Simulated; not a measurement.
# Al2O3 (R-3c): V_Al-V_O, q = +1

Wanted: the geometry of V_Al-V_O at charge +1 in Al2O3 (R-3c), and the states that it brings. We take a cell of 80 host atoms with 1 Al and 1 O taken out.

Method: plane-wave PAW DFT, PBEsol; relaxation and single points of a defect supercell at fixed charge in a uniform background.

### Step 1. The structure

The cell holds 78 atoms: 31 Al and 47 O. Cell: a = 10.280 Å, b = 10.280 Å, c = 10.280 Å, α = 55.3°, β = 55.3°, γ = 55.3°. It derives from Al2O3 (space group R-3c). Nearest the centre at fractional (0.526, 0.352, 0.449): O17 at 2.13 Å, O46 at 2.19 Å, O25 at 2.24 Å, Al51 at 2.24 Å, O19 at 2.24 Å, Al40 at 2.47 Å, Al52 at 2.69 Å, O15 at 2.75 Å. The cell carries charge +1.

Screening for the image-charge correction: ε∞ = (3.30, 3.30, 3.26), ε0 = (9.72, 9.72, 11.81), computed on the host (DFPT, PBEsol).

The cell's shortest repeat is 9.5 Å.

### Step 2. Relaxation, PBEsol

Each atom starts 0.05 Å or so off its site in a random direction. Forces are taken at one point at (¼, ¼, ¼). The cell holds 1 electron fewer than the neutral one, with a uniform background that keeps it neutral on the whole.

The input, qp1.relax/input.yaml:

```yaml
crystal:
  lattice:
    - [4.77386743, 2.75619364, 8.67653806]
    - [-4.77386743, 2.75619364, 8.67653806]
    - [0.0, -5.51238729, 8.67653806]
  atoms:
    - { symbol: Al, position: [0.32396044, 0.32396044, 0.32396044] }
    - { symbol: Al, position: [0.07396044, 0.07396044, 0.07396044] }
    - { symbol: Al, position: [0.17603956, 0.17603956, 0.17603956] }
    - { symbol: O, position: [0.22207012, 0.02792988, 0.375] }
    - { symbol: O, position: [0.47207012, 0.125, 0.27792988] }
    - { symbol: O, position: [0.02792988, 0.375, 0.22207012] }
    - { symbol: O, position: [0.375, 0.22207012, 0.02792988] }
    - { symbol: O, position: [0.125, 0.27792988, 0.47207012] }
    - { symbol: O, position: [0.27792988, 0.47207012, 0.125] }
    - { symbol: Al, position: [0.32396044, 0.32396044, 0.82396044] }
    - { symbol: Al, position: [0.42603956, 0.42603956, 0.92603956] }
    - { symbol: Al, position: [0.07396044, 0.07396044, 0.57396044] }
    - { symbol: Al, position: [0.17603956, 0.17603956, 0.67603956] }
    - { symbol: O, position: [0.22207012, 0.02792988, 0.875] }
    - { symbol: O, position: [0.47207012, 0.125, 0.77792988] }
    - { symbol: O, position: [0.02792988, 0.375, 0.72207012] }
    - { symbol: O, position: [0.375, 0.22207012, 0.52792988] }
    - { symbol: O, position: [0.125, 0.27792988, 0.97207012] }
    - { symbol: O, position: [0.27792988, 0.47207012, 0.625] }
    - { symbol: Al, position: [0.32396044, 0.82396044, 0.32396044] }
    - { symbol: Al, position: [0.42603956, 0.92603956, 0.42603956] }
    - { symbol: Al, position: [0.07396044, 0.57396044, 0.07396044] }
    - { symbol: Al, position: [0.17603956, 0.67603956, 0.17603956] }
    - { symbol: O, position: [0.22207012, 0.52792988, 0.375] }
    - { symbol: O, position: [0.47207012, 0.625, 0.27792988] }
    - { symbol: O, position: [0.02792988, 0.875, 0.22207012] }
    - { symbol: O, position: [0.375, 0.72207012, 0.02792988] }
    - { symbol: O, position: [0.125, 0.77792988, 0.47207012] }
    - { symbol: O, position: [0.27792988, 0.97207012, 0.125] }
    - { symbol: Al, position: [0.32396044, 0.82396044, 0.82396044] }
    - { symbol: Al, position: [0.42603956, 0.92603956, 0.92603956] }
    - { symbol: Al, position: [0.07396044, 0.57396044, 0.57396044] }
    - { symbol: Al, position: [0.17603956, 0.67603956, 0.67603956] }
    - { symbol: O, position: [0.22207012, 0.52792988, 0.875] }
    - { symbol: O, position: [0.47207012, 0.625, 0.77792988] }
    - { symbol: O, position: [0.02792988, 0.875, 0.72207012] }
    - { symbol: O, position: [0.375, 0.72207012, 0.52792988] }
    - { symbol: O, position: [0.125, 0.77792988, 0.97207012] }
    - { symbol: O, position: [0.27792988, 0.97207012, 0.625] }
    - { symbol: Al, position: [0.82396044, 0.32396044, 0.32396044] }
    - { symbol: Al, position: [0.92603956, 0.42603956, 0.42603956] }
    - { symbol: Al, position: [0.57396044, 0.07396044, 0.07396044] }
    - { symbol: Al, position: [0.67603956, 0.17603956, 0.17603956] }
    - { symbol: O, position: [0.72207012, 0.02792988, 0.375] }
    - { symbol: O, position: [0.97207012, 0.125, 0.27792988] }
    - { symbol: O, position: [0.52792988, 0.375, 0.22207012] }
    - { symbol: O, position: [0.875, 0.22207012, 0.02792988] }
    - { symbol: O, position: [0.77792988, 0.47207012, 0.125] }
    - { symbol: Al, position: [0.82396044, 0.32396044, 0.82396044] }
    - { symbol: Al, position: [0.92603956, 0.42603956, 0.92603956] }
    - { symbol: Al, position: [0.57396044, 0.07396044, 0.57396044] }
    - { symbol: Al, position: [0.67603956, 0.17603956, 0.67603956] }
    - { symbol: O, position: [0.72207012, 0.02792988, 0.875] }
    - { symbol: O, position: [0.97207012, 0.125, 0.77792988] }
    - { symbol: O, position: [0.52792988, 0.375, 0.72207012] }
    - { symbol: O, position: [0.875, 0.22207012, 0.52792988] }
    - { symbol: O, position: [0.625, 0.27792988, 0.97207012] }
    - { symbol: O, position: [0.77792988, 0.47207012, 0.625] }
    - { symbol: Al, position: [0.82396044, 0.82396044, 0.32396044] }
    - { symbol: Al, position: [0.92603956, 0.92603956, 0.42603956] }
    - { symbol: Al, position: [0.57396044, 0.57396044, 0.07396044] }
    - { symbol: Al, position: [0.67603956, 0.67603956, 0.17603956] }
    - { symbol: O, position: [0.72207012, 0.52792988, 0.375] }
    - { symbol: O, position: [0.97207012, 0.625, 0.27792988] }
    - { symbol: O, position: [0.52792988, 0.875, 0.22207012] }
    - { symbol: O, position: [0.875, 0.72207012, 0.02792988] }
    - { symbol: O, position: [0.625, 0.77792988, 0.47207012] }
    - { symbol: O, position: [0.77792988, 0.97207012, 0.125] }
    - { symbol: Al, position: [0.82396044, 0.82396044, 0.82396044] }
    - { symbol: Al, position: [0.92603956, 0.92603956, 0.92603956] }
    - { symbol: Al, position: [0.57396044, 0.57396044, 0.57396044] }
    - { symbol: Al, position: [0.67603956, 0.67603956, 0.67603956] }
    - { symbol: O, position: [0.72207012, 0.52792988, 0.875] }
    - { symbol: O, position: [0.97207012, 0.625, 0.77792988] }
    - { symbol: O, position: [0.52792988, 0.875, 0.72207012] }
    - { symbol: O, position: [0.875, 0.72207012, 0.52792988] }
    - { symbol: O, position: [0.625, 0.77792988, 0.97207012] }
    - { symbol: O, position: [0.77792988, 0.97207012, 0.625] }
  host:
    repeats: [2, 2, 2]
    atoms:
      - { symbol: Al, position: [0.64792089, 0.64792089, 0.64792089] }
      - { symbol: Al, position: [0.85207911, 0.85207911, 0.85207911] }
      # ... 8 more atoms of the perfect host
total_charge: 1
basis:
  ecutwfc: 420
  xc_grid: 2
hamiltonian:
  xc: pbesol
kpoints:
  mp_grid: { grid: [1, 1, 1], shift: [0.25, 0.25, 0.25] }
scf:
  occupations: { method: fixed }
  max_iter: 60
output:
  forces: true
  charged_corrections:
    epsilon: [3.3, 3.3, 3.26]
    static_epsilon: [9.72, 9.72, 11.81]
    defect_position: [0.525524, 0.35206, 0.448988]
relax:
  f_tol: 0.02
  max_steps: 80
  random_displacement: { amplitude: 0.05, seed: 652 }
checkpoint:
  write: "../qp1.relax.run"
  compress: false
  write_wavefunctions: true
  write_every: 100000
```

Run with:

```
$ dft run input.yaml --threads 4 --pin off --max-ram 6594MiB --backend cpu --events-out ev --progress --plain --runs-dir out
```

Numbers of over 12 decimals in the logs are rounded to 6 here.

Log:

```text
[... repeated set-up lines and file paths are left out, and long positions are rounded to six places ...]
Engine: dft, aarch64-unknown-linux-gnu
Pseudopotentials: kind: paw
Pseudopotential: Al, paw, valence charge 3, recommended cutoff 420 eV (normal), Al.paw
Pseudopotential: O, paw, valence charge 6, recommended cutoff 420 eV (normal), O.paw
Functional definition: PBEsol
  exchange = pbesol_x
  correlation = pbesol_c
Crystal: 78 atoms, lattice volume = 684.980 Å³
Basis set: ecut = 420 eV, 13367 PW (Γ), exchange–correlation on 144×144×144 points (8 copies of the dense FFT grid, shifted against one another)
Bands: 265, of which v1, the nominal top of the filled ones, is band 187 counted from 1 (186 counted from 0)
Symmetry: 1 space group operations
k-points: 1
Non-local potential: Al, projectors of the file, l = 0: 2, l = 1: 2, l = 2: 1
Non-local potential: O, projectors of the file, l = 0: 2, l = 1: 2, l = 2: 1
PAW form: soft (Blöchl's): semilocal exchange-correlation on the pseudo side does not see the compensation charge
PAW frozen core: Al, regenerated for the run's functional, and the local potential with it (the file was generated under x = pbe(κ = 0.804, μ = 0.219515), c = pbe(β = 0.066725))
PAW frozen core: O, regenerated for the run's functional, and the local potential with it (the file was generated under x = pbe(κ = 0.804, μ = 0.219515), c = pbe(β = 0.066725))
PAW one-centre angular grid: Al, 110 points (default); XC on 64 Gauss nodes
PAW one-centre angular grid: O, 110 points (default); XC on 64 Gauss nodes
Initial density: superposition of atomic densities (neutral atoms scaled as one to the charged cell's electrons: chi_scale 0, normalization atom), corrected by the library's trained network
Initial wavefunctions: pseudopotential atomic-orbital guess
Functional: x = pbesol(κ = 0.804, μ = 0.123457), c = pbesol(β = 0.046)
SCF iter   1: F=—  HF=-42739.611444 eV  |F-HF|=—  |Δ(HF+E_count)|=         —  Δρ=2.77e-2  dr2=7.52e0  ethr=1.77e-3  ⟨swp⟩=6.0  Hψ=1025  notcnv=0  defer=76
preconditioner: auto → Resta (q_TF=auto, 2.467 Å⁻¹)  ε∞=3.6  [insulator: Δε(μ)=0.086 eV  Ē_g=16.998 eV  n_scr=174 (ndim 8)  ℏωp=27.4 eV  f_vac=0.002  ε∞_Penn≈3.6]
SCF iter   2: F=—  HF=-42740.839008 eV  |F-HF|=—  |Δ(HF+E_count)|=    1.23e0  Δρ=5.01e-2  dr2=2.01e1  ethr=1.77e-3  ⟨swp⟩=3.0  Hψ=421  notcnv=0  defer=76  recentre
SCF iter   3: F=—  HF=-42739.020672 eV  |F-HF|=—  |Δ(HF+E_count)|=    1.82e0  Δρ=3.02e-2  dr2=8.31e0  ethr=1.77e-3  ⟨swp⟩=2.0  Hψ=420  notcnv=0  defer=76
SCF iter   4: F=—  HF=-42738.685935 eV  |F-HF|=—  |Δ(HF+E_count)|=   3.35e-1  Δρ=2.53e-2  dr2=5.73e0  ethr=1.77e-3  ⟨swp⟩=2.0  Hψ=202  notcnv=0  defer=75
SCF iter   5: F=—  HF=-42738.482701 eV  |F-HF|=—  |Δ(HF+E_count)|=   2.03e-1  Δρ=2.80e-2  dr2=6.02e0  ethr=1.53e-3  ⟨swp⟩=2.0  Hψ=274  notcnv=0  defer=72
SCF iter   6: F=—  HF=-42738.607776 eV  |F-HF|=—  |Δ(HF+E_count)|=   1.25e-1  Δρ=2.86e-2  dr2=7.24e0  ethr=1.53e-3  ⟨swp⟩=2.0  Hψ=193  notcnv=0  defer=72
SCF iter   7: F=—  HF=-42738.631249 eV  |F-HF|=—  |Δ(HF+E_count)|=   2.35e-2  Δρ=2.68e-2  dr2=6.22e0  ethr=1.53e-3  ⟨swp⟩=2.0  Hψ=193  notcnv=0  defer=72
SCF iter   8: F=—  HF=-42738.487979 eV  |F-HF|=—  |Δ(HF+E_count)|=   1.43e-1  Δρ=1.87e-2  dr2=2.73e0  ethr=1.53e-3  ⟨swp⟩=1.0  Hψ=273  notcnv=0  defer=73
SCF iter   9: F=—  HF=-42738.452746 eV  |F-HF|=—  |Δ(HF+E_count)|=   3.52e-2  Δρ=1.83e-2  dr2=2.35e0  ethr=7.30e-4  ⟨swp⟩=2.0  Hψ=193  notcnv=0  defer=73
SCF iter  10: F=—  HF=-42738.343085 eV  |F-HF|=—  |Δ(HF+E_count)|=   1.10e-1  Δρ=1.69e-2  dr2=2.18e0  ethr=6.30e-4  ⟨swp⟩=2.0  Hψ=193  notcnv=0  defer=73
SCF iter  11: F=—  HF=-42738.304226 eV  |F-HF|=—  |Δ(HF+E_count)|=   3.89e-2  Δρ=1.23e-2  dr2=1.26e0  ethr=5.82e-4  ⟨swp⟩=1.0  Hψ=192  notcnv=0  defer=73
SCF iter  12: F=—  HF=-42738.296541 eV  |F-HF|=—  |Δ(HF+E_count)|=   7.68e-3  Δρ=1.04e-2  dr2=8.05e-1  ethr=3.36e-4  ⟨swp⟩=2.0  Hψ=193  notcnv=0  defer=73
SCF iter  13: F=—  HF=-42738.305572 eV  |F-HF|=—  |Δ(HF+E_count)|=   9.03e-3  Δρ=1.72e-2  dr2=2.23e0  ethr=2.15e-4  ⟨swp⟩=2.0  Hψ=193  notcnv=0  defer=73  recentre
SCF iter  14: F=—  HF=-42738.293425 eV  |F-HF|=—  |Δ(HF+E_count)|=   1.21e-2  Δρ=8.95e-3  dr2=5.62e-1  ethr=2.15e-4  ⟨swp⟩=1.0  Hψ=192  notcnv=0  defer=73
SCF iter  15: F=—  HF=-42738.282931 eV  |F-HF|=—  |Δ(HF+E_count)|=   1.05e-2  Δρ=3.99e-3  dr2=1.17e-1  ethr=1.50e-4  ⟨swp⟩=1.0  Hψ=273  notcnv=0  defer=73
SCF iter  16: F=—  HF=-42738.283920 eV  |F-HF|=—  |Δ(HF+E_count)|=   9.90e-4  Δρ=4.71e-3  dr2=1.59e-1  ethr=3.12e-5  ⟨swp⟩=1.0  Hψ=192  notcnv=0  defer=73
SCF iter  17: F=—  HF=-42738.283746 eV  |F-HF|=—  |Δ(HF+E_count)|=   1.74e-4  Δρ=4.60e-3  dr2=1.54e-1  ethr=3.12e-5  ⟨swp⟩=1.0  Hψ=192  notcnv=0  defer=73
SCF iter  18: F=—  HF=-42738.282029 eV  |F-HF|=—  |Δ(HF+E_count)|=   1.72e-3  Δρ=2.27e-3  dr2=3.87e-2  ethr=3.12e-5  ⟨swp⟩=1.0  Hψ=192  notcnv=0  defer=73
SCF iter  19: F=—  HF=-42738.281375 eV  |F-HF|=—  |Δ(HF+E_count)|=   6.54e-4  Δρ=7.12e-4  dr2=4.02e-3  ethr=1.04e-5  ⟨swp⟩=1.0  Hψ=192  notcnv=0  defer=73
SCF iter  20: F=—  HF=-42738.281778 eV  |F-HF|=—  |Δ(HF+E_count)|=   4.03e-4  Δρ=3.06e-4  dr2=6.13e-4  ethr=1.08e-6  ⟨swp⟩=1.0  Hψ=192  notcnv=0  defer=73
SCF iter  21: F=—  HF=-42738.281774 eV  |F-HF|=—  |Δ(HF+E_count)|=   3.48e-6  Δρ=3.14e-4  dr2=6.65e-4  ethr=1.64e-7  ⟨swp⟩=1.0  Hψ=192  notcnv=0  defer=73
SCF iter  22: F=—  HF=-42738.281766 eV  |F-HF|=—  |Δ(HF+E_count)|=   8.73e-6  Δρ=4.21e-5  dr2=1.21e-5  ethr=1.64e-7  ⟨swp⟩=1.0  Hψ=192  notcnv=0  defer=73
SCF iter  23: F=—  HF=-42738.281765 eV  |F-HF|=—  |Δ(HF+E_count)|=   2.62e-7  Δρ=5.36e-5  dr2=2.41e-5  ethr=2.67e-9  ⟨swp⟩=3.0  Hψ=601  notcnv=0
SCF iter  24: F=—  HF=-42738.281766 eV  |F-HF|=—  |Δ(HF+E_count)|=   7.84e-7  Δρ=9.43e-5  dr2=7.62e-5  ethr=3.24e-9  ⟨swp⟩=1.0  Hψ=192  notcnv=0  defer=73  recentre
SCF iter  25: F=-42738.281764 eV  HF=-42738.281765 eV  |F-HF|=1.63e-6  |Δ(HF+E_count)|=   9.60e-7  Δρ=1.54e-5  dr2=1.96e-6  ethr=2.67e-9  ⟨swp⟩=2.0  Hψ=603  notcnv=0
SCF 1 converged in 25 iterations: F = -42738.281764 eV  dr2 = 1.96e-6
  greatest PAW one-centre occupation: 0.864 electrons in one spin orbital (limit 2), on the O atom at site 24 (counted from 0), in its partial waves of l = 0
relax step   1: F+E_penalty+E_count = -42738.28176369 eV  Δ(F+E_penalty+E_count) = +0.000e0 eV  max|allowed force component| = 3.773e0 eV/Å  Δτ_max = 0.0000 Å  (25 SCF iters, dr2 threshold 1.00e-5 eV, accepted)
[... the SCF cycles and remarks between the steps are left out from here to the last step ...]
relax step   2: F+E_penalty+E_count = -42741.09127300 eV  Δ(F+E_penalty+E_count) = -2.810e0 eV  max|allowed force component| = 2.251e0 eV/Å  Δτ_max = 0.1540 Å  (19 SCF iters, dr2 threshold 1.00e-4 eV, accepted)
relax step   3: F+E_penalty+E_count = -42742.59043144 eV  Δ(F+E_penalty+E_count) = -1.499e0 eV  max|allowed force component| = 2.501e-1 eV/Å  Δτ_max = 0.1513 Å  (17 SCF iters, dr2 threshold 1.00e-4 eV, accepted)
relax step   4: F+E_penalty+E_count = -42742.63046844 eV  Δ(F+E_penalty+E_count) = -4.004e-2 eV  max|allowed force component| = 1.198e-1 eV/Å  Δτ_max = 0.0366 Å  (15 SCF iters, dr2 threshold 3.91e-6 eV, accepted)
relax step   5: F+E_penalty+E_count = -42742.63564732 eV  Δ(F+E_penalty+E_count) = -5.179e-3 eV  max|allowed force component| = 2.909e-2 eV/Å  Δτ_max = 0.0104 Å  (14 SCF iters, dr2 threshold 8.97e-7 eV, accepted)
relax step   6: F+E_penalty+E_count = -42742.63613060 eV  Δ(F+E_penalty+E_count) = -4.833e-4 eV  max|allowed force component| = 2.187e-2 eV/Å  Δτ_max = 0.0046 Å  (12 SCF iters, accepted)
SCF iter   1: F=—  HF=-42742.635845 eV  |F-HF|=—  |Δ(HF+E_count)|=         —  Δρ=7.63e-4  dr2=5.45e-3  ethr=9.90e-6  ⟨swp⟩=4.0  Hψ=332  notcnv=0  defer=76
SCF iter   2: F=—  HF=-42742.651362 eV  |F-HF|=—  |Δ(HF+E_count)|=   1.55e-2  Δρ=1.07e-2  dr2=1.04e0  ethr=1.46e-6  ⟨swp⟩=2.0  Hψ=418  notcnv=0  defer=73  recentre
SCF iter   3: F=—  HF=-42742.635866 eV  |F-HF|=—  |Δ(HF+E_count)|=   1.55e-2  Δρ=6.98e-4  dr2=4.20e-3  ethr=1.46e-6  ⟨swp⟩=2.0  Hψ=338  notcnv=0  defer=73
SCF iter   4: F=—  HF=-42742.635730 eV  |F-HF|=—  |Δ(HF+E_count)|=   1.36e-4  Δρ=1.74e-4  dr2=2.47e-4  ethr=1.12e-6  ⟨swp⟩=1.0  Hψ=192  notcnv=0  defer=73
SCF iter   5: F=—  HF=-42742.635737 eV  |F-HF|=—  |Δ(HF+E_count)|=   7.28e-6  Δρ=3.72e-4  dr2=1.23e-3  ethr=6.62e-8  ⟨swp⟩=3.0  Hψ=347  notcnv=0  defer=73
SCF iter   6: F=—  HF=-42742.635730 eV  |F-HF|=—  |Δ(HF+E_count)|=   7.11e-6  Δρ=3.55e-4  dr2=1.09e-3  ethr=6.62e-8  ⟨swp⟩=2.0  Hψ=193  notcnv=0  defer=73
SCF iter   7: F=—  HF=-42742.635701 eV  |F-HF|=—  |Δ(HF+E_count)|=   2.90e-5  Δρ=1.09e-4  dr2=1.01e-4  ethr=6.62e-8  ⟨swp⟩=1.0  Hψ=192  notcnv=0  defer=73
SCF iter   8: F=—  HF=-42742.635717 eV  |F-HF|=—  |Δ(HF+E_count)|=   1.61e-5  Δρ=5.88e-5  dr2=2.80e-5  ethr=2.69e-8  ⟨swp⟩=2.0  Hψ=193  notcnv=0  defer=73
SCF iter   9: F=—  HF=-42742.636221 eV  |F-HF|=—  |Δ(HF+E_count)|=   5.04e-4  Δρ=3.71e-5  dr2=1.11e-5  ethr=7.47e-9  ⟨swp⟩=1.0  Hψ=192  notcnv=0  defer=73
SCF iter  10: F=—  HF=-42742.636220 eV  |F-HF|=—  |Δ(HF+E_count)|=   3.41e-7  Δρ=9.75e-6  dr2=7.98e-7  ethr=2.97e-9  ⟨swp⟩=1.0  Hψ=192  notcnv=0  defer=73
SCF iter  11: F=—  HF=-42742.636220 eV  |F-HF|=—  |Δ(HF+E_count)|=   2.77e-8  Δρ=3.96e-6  dr2=1.36e-7  ethr=2.13e-10  ⟨swp⟩=2.0  Hψ=299  notcnv=0  defer=73
SCF iter  12: F=—  HF=-42742.636220 eV  |F-HF|=—  |Δ(HF+E_count)|=   2.66e-9  Δρ=5.63e-6  dr2=3.05e-7  ethr=2.67e-11  ⟨swp⟩=3.0  Hψ=612  notcnv=0
SCF iter  13: F=-42742.636220 eV  HF=-42742.636220 eV  |F-HF|=3.65e-9  |Δ(HF+E_count)|=   7.09e-9  Δρ=8.72e-7  dr2=5.47e-9  ethr=2.67e-11  ⟨swp⟩=2.0  Hψ=605  notcnv=0
SCF 7 converged in 13 iterations: F = -42742.636220 eV  dr2 = 5.47e-9
relax step   7: F+E_penalty+E_count = -42742.63622037 eV  Δ(F+E_penalty+E_count) = -8.977e-5 eV  max|allowed force component| = 9.120e-3 eV/Å  Δτ_max = 0.0020 Å  (13 SCF iters, accepted)
NSCF: frozen V_eff on 1 k-points
the band table was solved once a step of the walk had ended and its energy, with any forces and stress, was formed, with the checks that follow a solve (1403 applications of the Hamiltonian). They found nothing against the state; [...]
SCF converged after 13 iterations
Free energy (F): -42742.636220 eV
Harris-Foulkes:  -42742.636220 eV  (|F-HF|=3.65e-9)
Internal energy: -42742.636220 eV  (E = F + TS)
E sigma→0 (E₀):  -42742.636220 eV
Fermi energy:    7.285441 eV
--- Per-component energies (eV) ---
  E_band       = 303.015301
  E_kinetic    = 9192.516263
  E_local      = -16297.616234  (includes V_loc(G=0)·N_el)
  E_nonlocal   = 2555.892754
  E_hartree    = 6033.388404
  E_xc         = -4715.850842
  E_vxc        = -5393.399011  (∫ρ·V_xc dr)
  E_paw        = -21284.040014  (= ΣΔE_a)
  E_vpaw       = -1821.273352  (= ΣTr[D̂ρ^β])
  E_aug_tail   = 0.118220  (compensation charges beyond the density's cutoff)
  E_ewald      = -18229.296612
  E_core_change = 2.251842  (= ΣΔE_core)
  E_smearing   = -0.000000  (= −TS)
  E_closure    = -0.000000  (closes the sum)
  E_deformation_potential = 18.072447  (in the stress; not in F)
  Σ components = -42742.636220   (vs F -42742.636220, Δ=0.00e0)
--- Forces (eV/Å), atoms counted from 1 ---
  atom   1  Al     0.00022934     0.00179926     0.00103694
  atom   2  Al     0.00133901    -0.00169068     0.00079808
  [... 12 atoms left out ...]
  atom  15  O      0.00063746    -0.00294198    -0.00081400
  [... 1 atom left out ...]
  atom  17  O     -0.00092053    -0.00173869    -0.00160875
  [... 1 atom left out ...]
  atom  19  O     -0.00375511    -0.00332020     0.00346111
  [... 4 atoms left out ...]
  atom  24  O      0.00179513     0.00047968    -0.00006499
  atom  25  O     -0.00078307    -0.00107138    -0.00085438
  [... 14 atoms left out ...]
  atom  40  Al    -0.00011567    -0.00258790     0.00088439
  [... 5 atoms left out ...]
  atom  46  O      0.00072318    -0.00310765    -0.00051752
  [... 1 atom left out ...]
  atom  48  O     -0.00158704    -0.00031122     0.00056893
  [... 2 atoms left out ...]
  atom  51  Al     0.00000978    -0.00035967    -0.00017748
  atom  52  Al     0.00068218     0.00174767     0.00013424
  [... 26 atoms left out ...]
  max |Σ_I F_I| component: 1.33e-5 eV/Å
--- Charged-cell corrections in eV (Makov–Payne, q = +1.000 e, ε = [9.720, 9.720, 11.810]) ---
  F (periodic)     = -42742.636220  (uncorrected; the corrections below are reported, never added to it)
  E_corr1          = +0.227441  (monopole, q²α_M/2ε̄L, of the cell on which ε is isotropic)
  F Makov-Payne    = -42742.408779  (F + E_corr1; no measured alignment; for a localised charge, not one spread in a band: unchecked)
  no potential alignment in this run, which stands beside a crystal: run the host's input off dft write-host-input, and read the two finished runs by dft place-levels (neither reads a slab, a wire or a sheet, whose cell leaves a vacuum)
--- Band table (eV) ---
  k-point 0: bands = ["-11.9153", "-11.3994", "-11.1055", "-10.9587", [... 257 left out ...] "20.0342", "20.1218", "20.1490", "20.1879"]
--- Relaxed structure (7 steps of the walk, 7 accepted, 0 SCFs on fresh bases) ---
  F+E_penalty+E_count = -42742.63622037 eV   max|allowed force component| = 9.120e-3 eV/Å
  atoms:
    - { symbol: Al, position: [0.329220, 0.329386, 0.329559] }
    - { symbol: Al, position: [0.073049, 0.075751, 0.072370] }
    [... 12 atoms left out ...]
    - { symbol: O, position: [0.476237, 0.130840, 0.764746] }
    [... 1 atom left out ...]
    - { symbol: O, position: [0.372982, 0.208371, 0.532001] }
    [... 1 atom left out ...]
    - { symbol: O, position: [0.259557, 0.479017, 0.638539] }
    [... 4 atoms left out ...]
    - { symbol: O, position: [0.205069, 0.532193, 0.371294] }
    - { symbol: O, position: [0.474971, 0.642162, 0.260226] }
    [... 14 atoms left out ...]
    - { symbol: Al, position: [0.849858, 0.333167, 0.303753] }
    [... 5 atoms left out ...]
    - { symbol: O, position: [0.531064, 0.371102, 0.212449] }
    [... 1 atom left out ...]
    - { symbol: O, position: [0.778742, 0.469405, 0.126125] }
    [... 2 atoms left out ...]
    - { symbol: Al, position: [0.560824, 0.062807, 0.581647] }
    - { symbol: Al, position: [0.679211, 0.167250, 0.693298] }
    [... 26 atoms left out ...]
```

It took 76 s on 4 threads of Arm Neoverse V2, shared host; peak memory 1.3 GiB.

[end of part 1 of 2]

[Logs are printed without paths, hosts, clocks, repeated set-up lines and the standing remarks that a program may print on its own settings, such as how far it seeks lower states.]

[Hosts, paths, dates, database ids (printed as entryN), source tags and the programs' standing remarks are cut or masked in the printed files.]

[A defect's name tells the site on which it was built; relaxed atoms can leave that site.]

[For some hosts the program warned that the k-mesh of the response run may be too coarse for force constants and the static dielectric constant; such warnings are not shown here.]
